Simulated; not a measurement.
# Charge state 0 of Mg_Zn in ZnO (P6_3mc), part 2 of 2

One charge state (0) of a substitutional impurity in ZnO (P6_3mc), run in a cell of 72 host atoms with 1 Zn taken out and 1 Mg put in.

Plane-wave PAW DFT, r2SCAN; relaxation and single points of a defect supercell.

So far: Starting point; Relaxing the atoms, r2SCAN.

**3. Levels and charges at this geometry**

Level of this step: plane-wave PAW DFT, r2SCAN; single point of a neutral defect supercell on the structure relaxed with r2SCAN; PAW set soft_1.

Defect states can disperse in a cell of this size, so the energy is taken again at a 2×2×2 shifted mesh, on the relaxed structure. This run also reports how far each state near the gap is spread.

The sampling is now a 2×2×2 shifted mesh.

Contents of q0.point/input.yaml:

```yaml
crystal:
  checkpoint: "../q0.relax.run"
  host: checkpoint
basis:
  ecutwfc: 500
  xc_grid: 2
hamiltonian:
  xc: r2scan
  pseudopotentials: { kind: paw, paw: { folder: soft_1 } }
kpoints:
  mp_grid: { grid: [2, 2, 2], shift: [0.5, 0.5, 0.5] }
scf:
  occupations: { method: fermi_dirac, width: 0.01 }
  max_iter: 80
output:
  forces: true
  eigenvalues: true
  charged_corrections:
    epsilon: [5.3, 5.3, 5.34]
    static_epsilon: [10.07, 10.07, 10.93]
    defect_position: [0.444444, 0.555556, 0.500209]
  eigenstates: { localisation: true }
  populations: true
  band_densities: [{ bands: [v1, v1] }, { bands: [c1, c1] }]
  write_density: true
  write_potential: true
  volumetric_format: npy
checkpoint:
  read: "../q0.relax.run"
  write: "../q0.point.run"
  compress: false
  write_wavefunctions: false
  write_every: 100000
```

Command:

```console
$ dft run input.yaml --threads 4 --pin off --max-ram 15073MiB --backend cpu --events-out ev --progress --plain --runs-dir out
```

Numbers of over 12 decimals in the logs are rounded to 6 here.

What it wrote:

```text
[...]
crystal.checkpoint: the structure is that of <dir>, a `relax` run, at its step 5: its result, under r2scan at a charge of 0 e; 72 atoms read, 0 with a starting moment; crystal.structure_sha256 for this input is
[...]
Crystal: 72 atoms, lattice volume = 850.248 Å³
Basis set: ecut = 500 eV, 21561 PW (Γ), exchange–correlation on 144×144×160 points (8 copies of the dense FFT grid, shifted against one another)
Bands: 395, of which v1, the nominal top of the filled ones, is band 323 counted from 1 (322 counted from 0)
Symmetry: 1 space group operations
[...]
k-points: 4 of 8 (time reversal used)
[...]
Stability of the state it starts from, as read at its close in the unpolarized treatment: not read negative (Ritz values of 1 − χ₀K, real part plus size of imaginary part, from 0.94 to 1.1, by its mixing steps under no symmetry)
[...]
SCF iter   7: F=-138820.770767 eV  HF=-138820.770767 eV  |F-HF|=6.33e-8  |Δ(HF+E_count)|=   6.55e-9  Δρ=3.72e-6  dr2=8.55e-8  dr2_τ=6.54e-9  ethr=1.55e-11  ⟨swp⟩=6.0  Hψ=10782  notcnv=0
SCF 1 converged in 7 iterations: F = -138820.770767 eV  dr2 = 8.55e-8
[...]
SCF converged after 7 iterations
Free energy (F): -138820.770767 eV
[...]
Internal energy: -138820.770767 eV  (E = F + TS)
E sigma→0 (E₀):  -138820.770767 eV
Fermi energy:    7.852730 eV
[...]
--- Forces (eV/Å), atoms counted from 1 ---
  atom   1  Zn    -0.01077307     0.00422922     0.00542362
  atom   2  Zn     0.01050375    -0.00266132     0.00417926
  [... 6 atoms left out ...]
  atom   9  Zn    -0.00779164     0.00384131     0.00276856
  [... 1 atom left out ...]
  atom  11  O      0.01118862    -0.00187852     0.00236869
  [... 1 atom left out ...]
  atom  13  Zn    -0.01100319     0.00520069     0.00726112
  [... 21 atoms left out ...]
  atom  35  O     -0.00923241     0.00552628    -0.00365157
  [... 1 atom left out ...]
  atom  37  Zn    -0.00510058     0.00073792     0.00585388
  atom  38  Mg    -0.00256996     0.00324334     0.01277020
  [... 1 atom left out ...]
  atom  40  O      0.00312254    -0.00082467     0.00605769
  atom  41  Zn    -0.00836838     0.00304416     0.00091740
  [... 1 atom left out ...]
  atom  43  O      0.00909173    -0.00983965     0.00259396
  [... 1 atom left out ...]
  atom  45  Zn    -0.00800266     0.00967870     0.00549054
  [... 27 atoms left out ...]
  max |Σ_I F_I| component: 1.04e-2 eV/Å
--- Band table (eV) ---
[...]
[... further k-points left out ...]
--- Löwdin populations: 72 sites ---
  site symbol       q [e]
     0     Zn     10.5184
     1     Zn     10.5183
  [... 6 atoms left out ...]
     8     Zn     10.5200
  [... 1 atom left out ...]
    10      O      7.3451
  [... 1 atom left out ...]
    12     Zn     10.5199
  [... 21 atoms left out ...]
    34      O      7.3452
  [... 1 atom left out ...]
    36     Zn     10.5199
    37     Mg      8.4197
  [... 1 atom left out ...]
    39      O      7.3435
    40     Zn     10.5200
  [... 1 atom left out ...]
    42      O      7.3451
  [... 1 atom left out ...]
    44     Zn     10.5199
  [... 27 atoms left out ...]
  spilling = 0.009164 (of n_electrons = 646.000000)
--- Band densities, each state counted as filled ---
  window                                       electrons  max residual (eV)  cut levels
  bands: [v1, v1]                               2.000000            9.1e-10           0
  bands: [c1, c1]                               2.000000             2.8e-5           0
```

Run time: 3.1 min. Hardware: 4 threads of Arm Neoverse V2, shared host; peak memory 7.4 GiB; 12 min of CPU time.

Reading the cycles: dr2 is the Hartree energy of the density residual (eV), the measure of convergence; HF is the Harris–Foulkes estimate of the energy, which meets the free energy F at convergence.

Under r2SCAN at a 2×2×2 shifted mesh the largest force component on this structure is 0.01 eV/Å.

States next to the filling edge at the first k-point, on the run's own zero (eigenstates.tsv). The participation number counts the atoms that a state is spread over, of 72; bands count from 0.

| spin | band | energy (eV) | occupation | participation | largest share on | share |
| --- | --- | --- | --- | --- | --- | --- |
| both | 317 | 6.402 | 2.00 | 57.6 | O4 | 0.04 |
| both | 318 | 6.429 | 2.00 | 47.5 | O27 | 0.04 |
| both | 319 | 6.450 | 2.00 | 60.4 | O60 | 0.03 |
| both | 320 | 6.460 | 2.00 | 54.0 | O39 | 0.04 |
| both | 321 | 6.590 | 2.00 | 61.3 | O51 | 0.02 |
| both | 322 | 6.662 | 2.00 | 62.0 | O71 | 0.02 |
| both | 323 | 9.519 | 0.00 | 71.0 | O55 | 0.02 |
| both | 324 | 10.381 | 0.00 | 59.4 | O63 | 0.02 |
| both | 325 | 10.423 | 0.00 | 59.1 | Zn34 | 0.03 |
| both | 326 | 10.688 | 0.00 | 70.0 | O4 | 0.02 |
| both | 327 | 11.302 | 0.00 | 57.0 | O27 | 0.03 |

Under r2SCAN at the first k-point of a 2×2×2 shifted mesh, the highest filled state is spread over 62 of 72 atoms, and the lowest empty one, 2.86 eV above it, is spread over 71 of 72 atoms.

Valence electrons by atom (Löwdin), nearest atoms first, with the excess over far atoms of the same element, which can also hold differences between inequivalent host sites (the log counts sites from 0):

| atom | distance from the centre (Å) | electrons | excess |
| --- | --- | --- | --- |
| Mg38 | 0.01 | 8.420 | - |
| O43 | 1.96 | 7.345 | 0.029 |
| O40 | 1.96 | 7.343 | 0.027 |
| O11 | 1.97 | 7.345 | 0.029 |
| O35 | 1.97 | 7.345 | 0.029 |
| Zn45 | 3.20 | 10.520 | 0.002 |
| Zn41 | 3.20 | 10.520 | 0.002 |
| Zn13 | 3.21 | 10.520 | 0.002 |

Smooth density of the highest filled band in the ac plane at fractional y = 0.556, through the centre, with atoms of Zn and O and Mg within 0.45 Å of it.

Ten steps, logarithmic in the rise over the least value, from '0' (-0.01 × 1e-2 Å⁻³) to '9' (6.45 × 1e-2 Å⁻³), each cell a mean:
```
137851233126751233137851233
200001333200001243200001343
100000122100000122100001222
000000000000000000000000000
000000010000000010000000010
121122111111121111122121111
257774100246663100257774100
368874200257874101368874200
234342100134342100234342100
000000000011011000000000000
013321000000000000013321000
137862111000000111137862111
126741122100001122126741232
100000222100001222100001233
100000111000000111100000122
000000000000000000000000000
000000010000000010000000011
121122111122122111121122111
257774101257774101257774101
368984201368875101368985200
234242100133232100234242100
000000000000000000000000000
023321000023431000023321000
148972111148972111148972111
```
Columns run along a (9.7 Å), rows up along c (10.4 Å). Atoms in or near the plane, at fractional coordinates: Zn at (0.11, 0.00), O at (0.11, 0.19), Zn at (0.11, 0.50), O at (0.11, 0.69), Zn at (0.44, 0.00), O at (0.44, 0.19), Mg at (0.44, 0.50), O at (0.44, 0.69), Zn at (0.78, 0.00), O at (0.78, 0.19), Zn at (0.78, 0.50), O at (0.78, 0.69).

Smooth density of the lowest empty band in the ac plane at fractional y = 0.556, through the centre, with atoms of Zn and O and Mg within 0.45 Å of it.

Ten steps, logarithmic in the rise over the least value, from '0' (0.05 × 1e-2 Å⁻³) to '9' (3.24 × 1e-2 Å⁻³), each cell a mean:
```
233433111233433101233433211
134443100134443100134443100
234443211234443211234443211
333333333333333333333333333
432123444320013444432123454
313422444204421344313422454
158972243148972243148972244
059972233158973233158973233
125641233124541233125641233
321123333211112333321123344
443334433220012333442334444
335634322200101222334634322
223422111100101111223433211
134432101111111100133432100
234443111223332211234443211
333333333333333333333333333
432123444421123444432123454
313422444313422454313422454
148972343248972243248972244
159982233159983233159983233
126641233225641233225641233
321123344321123344321123344
443234434443334434442234444
335634322335634322335634322
```
Columns run along a (9.7 Å), rows up along c (10.4 Å). Atoms in or near the plane, at fractional coordinates: Zn at (0.11, 0.00), O at (0.11, 0.19), Zn at (0.11, 0.50), O at (0.11, 0.69), Zn at (0.44, 0.00), O at (0.44, 0.19), Mg at (0.44, 0.50), O at (0.44, 0.69), Zn at (0.78, 0.00), O at (0.78, 0.19), Zn at (0.78, 0.50), O at (0.78, 0.69).

Valence density in the ac plane at fractional y = 0.556, through the centre, with atoms of Zn and O and Mg within 0.45 Å of it. It is the smooth field of the valence electrons, not physical close to the nuclei.

Ten steps, logarithmic in the rise over the least value, from '_' (0 e/Å³) to '@' (29 e/Å³), each cell a mean:
```
..--##%%++::........--##%%++::........--##%%++::......
....::--::............::::::............::--::........
________________________________..____________________
______________________________________________________
______________________________________________________
....::--::............::--::............::--::........
..--++**++::........--++**==::........--++**==::......
..==****++::..____..--****++::..____..==****++::..____
__::====--..______..::==++--..______..::====--..______
__..::::..__________....::..__________..::::..________
__::++++--..________..==++--__________::==++--..______
..==%%@@**::..______--%%@@**..______..==%%@@**::..____
..--##%%++::........::##%%++..........--##%%++::......
....::--::..........__::::..__..........::--::........
______________..________________..____________________
______________________________________________________
______________________________________________________
....::--::............----::............::--::........
..--++**==::........--++**++::........--++**==::......
..==****++::..____..--****++::..____..==****++::..____
__::====--..________::====--..________::====--..______
__..::::..__________..::::..__________..::::..________
__::==++--..________::++++--..________::==++--..______
..==%%@@**::..____..==%%@@##::..____..==%%@@**::..____
```
Columns run along a (9.7 Å), rows up along c (10.4 Å). Atoms in or near the plane, at fractional coordinates: Zn at (0.11, 0.00), O at (0.11, 0.19), Zn at (0.11, 0.50), O at (0.11, 0.69), Zn at (0.44, 0.00), O at (0.44, 0.19), Mg at (0.44, 0.50), O at (0.44, 0.69), Zn at (0.78, 0.00), O at (0.78, 0.19), Zn at (0.78, 0.50), O at (0.78, 0.69).

**4. Results**

| Property | Result |
| --- | --- |
| charge | 0 |
| total moment | none, the run has no spin polarisation |
| energy gained in the first finished relaxation of this state as set up | 1.12 eV, from the randomly displaced start |
| largest displacement from the ideal sites | 0.02 Å |
| neighbours of Mg38 | O 1.96, O 1.96, O 1.96, O 1.97, Zn 3.20, Zn 3.20, Zn 3.20, O 3.20, Zn 3.21, Zn 3.21, Zn 3.22, Zn 3.23, Zn 3.24, Zn 3.24 Å |
| move of Mg38 off its site | 0.01 Å |
| highest filled state at the first k-point | spread over 62 of 72 atoms |
| lowest empty state at the first k-point | 2.86 eV above it, spread over 71 of 72 atoms |

**Reading.** At charge 0 the cell relaxes by 1.12 eV from its start (a figure that depends in part on that start) in its first finished relaxation; after the last one (r2SCAN) atoms stand up to 0.02 Å from the ideal sites; at the first k-point the highest filled state is spread over 62 of 72 atoms and the lowest empty one lies 2.86 eV above it. place-levels (r2SCAN) holds charge 0 at 0 μB, and puts (+1/0) at 0.00 eV (with band filling) and (0/−1) at 1.26 eV (with band filling) above the valence top, with a gap of 1.23 eV. The energy fell by 1.124 eV from the randomly displaced start; against the sites as typed, O40 ends farthest off, by 0.02 Å, once the mean shift is taken out. Limits: r2SCAN makes the gap too small and tends to spread out bound carriers.

[Logs are printed without paths, hosts, clocks, repeated set-up lines and the standing remarks that a program may print on its own settings, such as how far it seeks lower states.]

[Hosts, paths, dates, database ids (printed as entryN), source tags and the programs' standing remarks are cut or masked in the printed files.]

[A defect's name tells the site on which it was built; relaxed atoms can leave that site.]

[For some hosts the program warned that the k-mesh of the response run may be too coarse for force constants and the static dielectric constant; such warnings are not shown here.]
